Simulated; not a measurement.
# Charge state +1 of Sr_Al in AlN (P6_3mc), part 2 of 2

How does the lattice of AlN (P6_3mc) respond to Sr_Al at charge +1, and which states lie at the filling edge? The model is a cell of 72 host atoms with 1 Al taken out and 1 Sr put in.

Plane-wave PAW DFT, r2SCAN; relaxation and single points of a defect supercell at fixed charge in a uniform background.

So far: The starting structure; Relaxation, r2SCAN.

### Step 2. Relaxation, r2SCAN (continued)

Level of this step: plane-wave PAW DFT, r2SCAN; relaxation of all atoms of a defect supercell at fixed charge in a uniform background; PAW set soft_1.

Relaxation path:

| step | energy less that of the first step (eV) | largest force component (eV/Å) |
| --- | --- | --- |
| 1 | 0.0000 | 8.8330 |
| 2 | -5.7957 | 4.6148 |
| 3 | -8.2250 | 1.4031 |
| 4 | -8.6037 | 0.4203 |
| 5 | -8.6124 | 0.3539 |
| 6 | -8.5454 | 1.2089 |
| 7 | -8.6432 | 0.3353 |
| 8 | -8.6733 | 0.0650 |
| 9 | -8.6746 | 0.0133 |

Relaxation step 6 was tried and not accepted.

The atoms that moved most (Å, from the sites as typed, ahead of the random displacement, the mean shift of all atoms taken out):

| atom | dx | dy | dz | length |
| --- | --- | --- | --- | --- |
| N35 | 0.433 | -0.245 | -0.152 | 0.520 |
| N11 | -0.326 | -0.150 | -0.120 | 0.378 |
| N43 | -0.029 | 0.335 | -0.115 | 0.355 |
| N40 | -0.009 | 0.005 | 0.303 | 0.304 |
| Sr34 | 0.107 | -0.079 | -0.141 | 0.194 |
| Al33 | 0.090 | -0.051 | -0.134 | 0.169 |
| Al9 | -0.068 | -0.031 | -0.088 | 0.115 |
| Al58 | 0.102 | 0.019 | 0.039 | 0.111 |

The largest force component ends at 0.0133 eV/Å, within the tolerance of 0.02 eV/Å. The energy fell by 8.67 eV, counted from the randomly displaced start.

Neighbours of Sr34 at the end:

| atom | distance (Å) |
| --- | --- |
| N35 | 2.241 |
| N11 | 2.281 |
| N43 | 2.282 |
| N40 | 2.349 |
| N36 | 2.843 |
| Al33 | 3.045 |
| Al26 | 3.094 |
| Al9 | 3.105 |
| Al58 | 3.109 |
| Al41 | 3.110 |
| Al2 | 3.155 |

### Step 3. Levels and charges at this geometry

The relaxed structure is kept and the sampling changed to a 2×2×2 shifted mesh. This run also reports how far each state near the gap is spread.

The sampling is now a 2×2×2 shifted mesh.

The input, qp1.point/input.yaml:

```yaml
crystal:
  checkpoint: "../qp1.relax.run"
  host: checkpoint
total_charge: 1
basis:
  ecutwfc: 500
  xc_grid: 2
hamiltonian:
  xc: r2scan
  pseudopotentials: { kind: paw, paw: { folder: soft_1 } }
kpoints:
  mp_grid: { grid: [2, 2, 2], shift: [0.5, 0.5, 0.5] }
scf:
  occupations: { method: fermi_dirac, width: 0.01 }
  max_iter: 100
output:
  forces: true
  eigenvalues: true
  charged_corrections:
    epsilon: [4.49, 4.49, 4.72]
    static_epsilon: [8.15, 8.15, 9.65]
    defect_position: [0.444444, 0.555556, 0.499602]
  eigenstates: { localisation: true }
  populations: true
  band_densities: [{ bands: [v1, v1] }, { bands: [c1, c1] }]
  write_density: true
  write_potential: true
  volumetric_format: npy
checkpoint:
  read: "../qp1.relax.run"
  write: "../qp1.point.run"
  compress: false
  write_wavefunctions: false
  write_every: 100000
```

Launch:

```sh
dft run input.yaml --threads 4 --pin off --max-ram 7536MiB --backend cpu --events-out ev --progress --plain --runs-dir out
```

Numbers of over 12 decimals in the logs are rounded to 6 here.

Log:

```text
[...]
crystal.checkpoint: the structure is that of <dir>, a `relax` run, at its step 9: its result, under r2scan at a charge of 1 e; 72 atoms read, 0 with a starting moment; crystal.structure_sha256 for this input is
[...]
Crystal: 72 atoms, lattice volume = 748.907 Å³
Basis set: ecut = 500 eV, 18913 PW (Γ), exchange–correlation on 144×144×150 points (8 copies of the dense FFT grid, shifted against one another)
Bands: 219, of which v1, the nominal top of the filled ones, is band 147 counted from 1 (146 counted from 0)
Symmetry: 1 space group operations
[...]
k-points: 4 of 8 (time reversal used)
[...]
Stability of the state it starts from, as read at its close in the unpolarized treatment: not read negative (Ritz values of 1 − χ₀K, real part plus size of imaginary part, from 1.1 to 1.4, by its mixing steps under no symmetry)
[...]
SCF iter  18: F=-36441.192398 eV  HF=-36441.192398 eV  |F-HF|=5.19e-9  |Δ(HF+E_count)|=   4.02e-9  Δρ=8.18e-7  dr2=7.51e-9  dr2_τ=2.03e-10  ethr=3.40e-11  ⟨swp⟩=18.0  Hψ=7332  notcnv=0
SCF 1 converged in 18 iterations: F = -36441.192398 eV  dr2 = 7.51e-9
[...]
SCF converged after 18 iterations
Free energy (F): -36441.192398 eV
[...]
Internal energy: -36441.178940 eV  (E = F + TS)
E sigma→0 (E₀):  -36441.185669 eV
Entropy (-TS):   -0.013458 eV (-0.187 meV/atom)
Fermi energy:    7.397185 eV
[...]
--- Forces (eV/Å), atoms counted from 1 ---
  atom   1  Al     0.04567573    -0.01786769    -0.01004994
  atom   2  Al    -0.02755697     0.03647641    -0.06065367
  [... 8 atoms left out ...]
  atom  11  N      0.08949385    -0.12640762    -0.06320515
  [... 1 atom left out ...]
  atom  13  Al    -0.06310670    -0.07520903    -0.07303965
  [... 20 atoms left out ...]
  atom  34  Sr    -0.26874012     0.09992588     0.17076305
  atom  35  N      0.06581143    -0.00426172    -0.11954957
  atom  36  N     -0.04040817     0.03678827    -0.04154056
  atom  37  Al     0.12733259    -0.06992061    -0.03616430
  [... 2 atoms left out ...]
  atom  40  N     -0.00042222     0.00017453     0.20532873
  [... 1 atom left out ...]
  atom  42  Al    -0.02556144     0.00814223    -0.02286649
  atom  43  N      0.18841956     0.02060805    -0.07805798
  [... 1 atom left out ...]
  atom  45  Al     0.02541297     0.10094617    -0.06908207
  [... 27 atoms left out ...]
  max |Σ_I F_I| component: 3.25e-2 eV/Å
[...]
F Makov-Payne    = n/a  (the rows are of the electrons' constant alone; dft place-levels tells what screens the charge)
[...]
--- Band table (eV) ---
[...]
[... further k-points left out ...]
--- Löwdin populations: 72 sites ---
  site symbol       q [e]
     0     Al      1.8494
     1     Al      1.8982
  [... 8 atoms left out ...]
    10      N      6.0270
  [... 1 atom left out ...]
    12     Al      1.8871
  [... 20 atoms left out ...]
    33     Sr      8.0399
    34      N      5.9558
    35      N      6.0414
    36     Al      1.8972
  [... 2 atoms left out ...]
    39      N      6.1284
  [... 1 atom left out ...]
    41     Al      1.8883
    42      N      6.0429
  [... 1 atom left out ...]
    44     Al      1.8863
  [... 27 atoms left out ...]
  spilling = 0.008886 (of n_electrons = 294.000000)
--- Band densities, each state counted as filled ---
  window                                       electrons  max residual (eV)  cut levels
  bands: [v1, v1]                               2.000000             3.2e-9           0
  bands: [c1, c1]                               2.000000             1.5e-5           0
```

Run time: 1.8 min. Hardware: 4 threads of Arm Neoverse V1, shared host; peak memory 4 GiB; 7 min of CPU time.

The column dr2 measures how far the density is from self-consistency, as an energy; F and HF (Harris–Foulkes) agree once it is small.

Under r2SCAN at a 2×2×2 shifted mesh the largest force component on this structure is 0.27 eV/Å, so it isn't at rest in these settings.

States next to the filling edge at the first k-point, on the run's own zero (eigenstates.tsv). The participation number counts the atoms that a state is spread over, of 72; bands count from 0.

| spin | band | energy (eV) | occupation | participation | largest share on | share |
| --- | --- | --- | --- | --- | --- | --- |
| both | 141 | 6.716 | 2.00 | 39.7 | N60 | 0.05 |
| both | 142 | 6.749 | 2.00 | 41.2 | N44 | 0.05 |
| both | 143 | 6.822 | 2.00 | 37.0 | N23 | 0.05 |
| both | 144 | 6.920 | 2.00 | 33.5 | N35 | 0.08 |
| both | 145 | 7.188 | 2.00 | 9.0 | N43 | 0.22 |
| both | 146 | 7.358 | 1.96 | 5.3 | N40 | 0.41 |
| both | 147 | 7.552 | 0.00 | 7.3 | N35 | 0.27 |
| both | 148 | 12.905 | 0.00 | 27.5 | Sr34 | 0.14 |
| both | 149 | 12.995 | 0.00 | 41.1 | Sr34 | 0.09 |
| both | 150 | 13.124 | 0.00 | 34.1 | Sr34 | 0.11 |
| both | 151 | 13.180 | 0.00 | 51.1 | Sr34 | 0.06 |

Löwdin populations of the atoms near the centre, and their excess over far atoms of the same element, which can also hold differences between inequivalent host sites (the log counts sites from 0):

| atom | distance from the centre (Å) | electrons | excess |
| --- | --- | --- | --- |
| Sr34 | 0.19 | 8.040 | - |
| N40 | 2.20 | 6.128 | 0.069 |
| N43 | 2.24 | 6.043 | -0.017 |
| N11 | 2.26 | 6.027 | -0.032 |
| N35 | 2.41 | 5.956 | -0.104 |
| N36 | 2.98 | 6.041 | -0.018 |
| Al37 | 3.15 | 1.897 | 0.048 |
| Al13 | 3.15 | 1.887 | 0.038 |

Valence density in the ac plane at fractional y = 0.556, through the centre, with atoms of Al and N and Sr within 0.45 Å of it. It is the smooth field of the valence electrons, not physical close to the nuclei.

Ten even steps from '_' (0.1 e/Å³) to '@' (3.4 e/Å³), each cell a mean:
```
____________......____________......__________......
____________......____________....____________......
____________________________________________________
____________________________________________________
____________________..::....________________________
__..----::..______..==##**--..______..::--::..______
..==%%%%++..______::##@@@@==..____..--##@@##::______
..==@@@@**..______..==##**--..______--%%@@##--______
__::++++--..________..::....________..==**==..______
____......____________....____________......________
____________________::==++--..______________________
__________________..**##****::______________________
__________________::********--________________......
__________________..--****==..________________......
______________________......________________________
____________________________________________________
____________________________________________________
__..::::..________..::====::________..::--::..______
..==%%%%++..______..**@@%%==..______::**%%##--..____
..++@@@@**..______..++@@%%==..______::##@@%%--..____
__::++**--..________::==--::________..==**++::______
__........____________....____________..::..________
____________________________________________________
____________________________________________________
```
Columns run along a (9.3 Å), rows up along c (10.0 Å). Atoms in or near the plane, at fractional coordinates: Al at (0.11, 0.50), N at (0.11, 0.19), Al at (0.11, 0.00), N at (0.11, 0.69), Sr at (0.45, 0.49), N at (0.45, 0.20), Al at (0.44, 0.00), N at (0.44, 0.72), Al at (0.79, 0.50), N at (0.78, 0.19), Al at (0.78, 0.00), N at (0.78, 0.69).

Electrostatic potential energy in the ac plane at fractional y = 0.556, through the centre, with atoms of Al and N and Sr within 0.45 Å of it. With pseudopotentials it is smooth inside the atoms' cores, unlike the true potential.

Ten even steps from '0' (-43 eV) to '9' (11 eV), each cell a mean:
```
87997799977987899878987899
97667899987667999987668999
99889999999889999999899999
99999999999999999999999999
99999988899899988899999988
89778977885237877898789877
86114888883005988873038878
95104999996348999972027999
98557999999889999996469999
98778999998888999998778999
86776899985224799977876899
77997799971000589878997799
77887799960000589977987899
97667999984003799987668999
99999999998778899999999999
99999999999999999999999999
99999998999999998999999988
89879987898668988898789877
86215887884015987884137878
95004998994016998982017999
98447999998668999996458999
98778999998788999998789999
87776899986777899977777999
77998799978997799878997899
```
Columns run along a (9.3 Å; values clipped at the 3rd and 97th percentile), rows up along c (10.0 Å). Atoms in or near the plane, at fractional coordinates: Al at (0.11, 0.50), N at (0.11, 0.19), Al at (0.11, 0.00), N at (0.11, 0.69), Sr at (0.45, 0.49), N at (0.45, 0.20), Al at (0.44, 0.00), N at (0.44, 0.72), Al at (0.79, 0.50), N at (0.78, 0.19), Al at (0.78, 0.00), N at (0.78, 0.69).

From the caveats of place-levels on the r2SCAN run of this state at a 2×2×2 shifted mesh, each cut to its opening words:

- charge +1: it parts from the run at its places by a charge that spreads by about 1.9 Å along one vector (1.4 Å or more is wide), by its potential at epsilon [4.49, 4.49, [...]
- charge +1: its alignment with the host at atomic sites is doubtful: the mean over the far sites moves by -0.0982 eV from their farther parts to their nearer, more than [...]
- charge +1: its displacements don't fall off away from the defect: farther atoms stand 0.022 Å off the host's places

### Step 4. Summary of results

| Property | Result |
| --- | --- |
| charge | +1 |
| total moment | none, the run has no spin polarisation |
| energy over the lowest state of this charge, uncorrected | 0.51 eV |
| energy gained in the first finished relaxation of this state as set up | 8.67 eV, from the randomly displaced start |
| largest displacement from the ideal sites | 0.52 Å |
| neighbours of Sr34 | N 2.24, N 2.28, N 2.28, N 2.35, N 2.84, Al 3.05, Al 3.09, Al 3.10 Å |
| correction by place-levels, image charge and alignment (r2SCAN) | 0.46 eV |
| move of Sr34 off its site | 0.19 Å |
| states at the filling edge | filled in part |

What this shows: At charge +1 the cell relaxes by 8.67 eV from its start (a figure that depends in part on that start) in its first finished relaxation; after the last one (r2SCAN) atoms stand up to 0.52 Å from the ideal sites. place-levels (r2SCAN) holds charge +1 at 2 μB (lowest) and 0 μB (0.49 eV over the lowest), and puts (+1/0) at 0.43 eV above the valence top, with a gap of 4.88 eV. Another run of this charge, with another spin or start, lies 0.51 eV lower under r2SCAN at a 2×2×2 shifted mesh, so this is not the ground state. The energy fell by 8.675 eV from the randomly displaced start; against the sites as typed, N35 ends farthest off, by 0.52 Å, once the mean shift is taken out. Under r2SCAN at a 2×2×2 shifted mesh, some levels at the filling edge are filled in part, under a smearing of 0.01 eV. What this leaves open: r2SCAN makes the gap too small and tends to spread out bound carriers; force components of up to 0.27 eV/Å remain in a run at the final settings.

[Logs are printed without paths, hosts, clocks, repeated set-up lines and the standing remarks that a program may print on its own settings, such as how far it seeks lower states.]

[Hosts, paths, dates, database ids (printed as entryN), source tags and the programs' standing remarks are cut or masked in the printed files.]

[A defect's name tells the site on which it was built; relaxed atoms can leave that site.]

[For some hosts the program warned that the k-mesh of the response run may be too coarse for force constants and the static dielectric constant; such warnings are not shown here.]
